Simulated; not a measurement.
System: EuGe3Ir, space group I4mm.

```
Eu Ge Ir
1.0
    -2.23615    2.23615    5.06737
     2.23615   -2.23615    5.06737
     2.23615    2.23615   -5.06737
Eu Ge Ir
1 3 1
Direct
  0.00035 0.00035 0.00000
  0.24508 0.74508 0.50000
  0.74508 0.24508 0.50000
  0.58438 0.58438 0.00000
  0.34772 0.34772 0.00000
```

Computed with an electronic-structure code: PBE; plane-wave spin-polarised DFT, collinear, default PAW files, self-consistent single point. Settings: cutoff 420 eV, 10×10×10 k-mesh, Fermi-Dirac occupations, smearing width 0.05 eV, search for lower states off, initial order ferro +, supercell matrix ([1, 0, 0], [0, 1, 0], [0, 0, 1]), starting moments 7 0 0 0 0 μB. The run is spin-polarised. Functional: PBE. The cell is a computed entry of a database, at its computed volume; whether it is the phase that this substance takes at low temperature was not checked, so the results belong to this structure alone. The program's own search for lower states was off in the run that this rests on. Without a U the 4f levels lie too near the Fermi level, which distorts moments, couplings and any orbital moment. The 4f shell is half filled, so it carries no orbital moment to first order.

Q: Give the site moment at this level of theory.

By Hund's rule a half-filled 4f shell holds seven parallel spins, so Eu carries about 7 μB. The site moments add up to 6.63 μB, near the cell's 6.74 μB; the rest lies between the atoms. Symmetry leaves 4 kinds of site among the 5 atoms, and equivalent atoms carry values of equal size. Of the site moment by atom, the largest in size is 6.70 μB, on Eu1.

Site moment by atom:

```csv
atom,site moment (μB)
Eu1,6.70
Ge2,-0.01
Ge3,-0.01
Ge4,-0.01
Ir5,-0.03
```

Cost of the run (SCF, PBE, spin-polarised, EuGe3Ir, 5 atoms, k-mesh 10×10×10, cutoff 420 eV): 50 s of wall time on 4 threads of Intel Xeon 6975P-C (Granite Rapids), shared host.

[Logs and program files are shortened in this print: banners, set-up blocks, solver, clock and traceback lines can be left out without a mark of their own.]

[Logs are printed without paths, hosts, clocks, repeated set-up lines and the standing remarks that a program may print on its own settings, such as how far it seeks lower states.]

[Hosts, paths, dates, database ids (printed as entryN), source tags and the programs' standing remarks are cut or masked in the printed files.]

[Where a cell is said to come from a database of computed structures, the database is the Materials Project.]
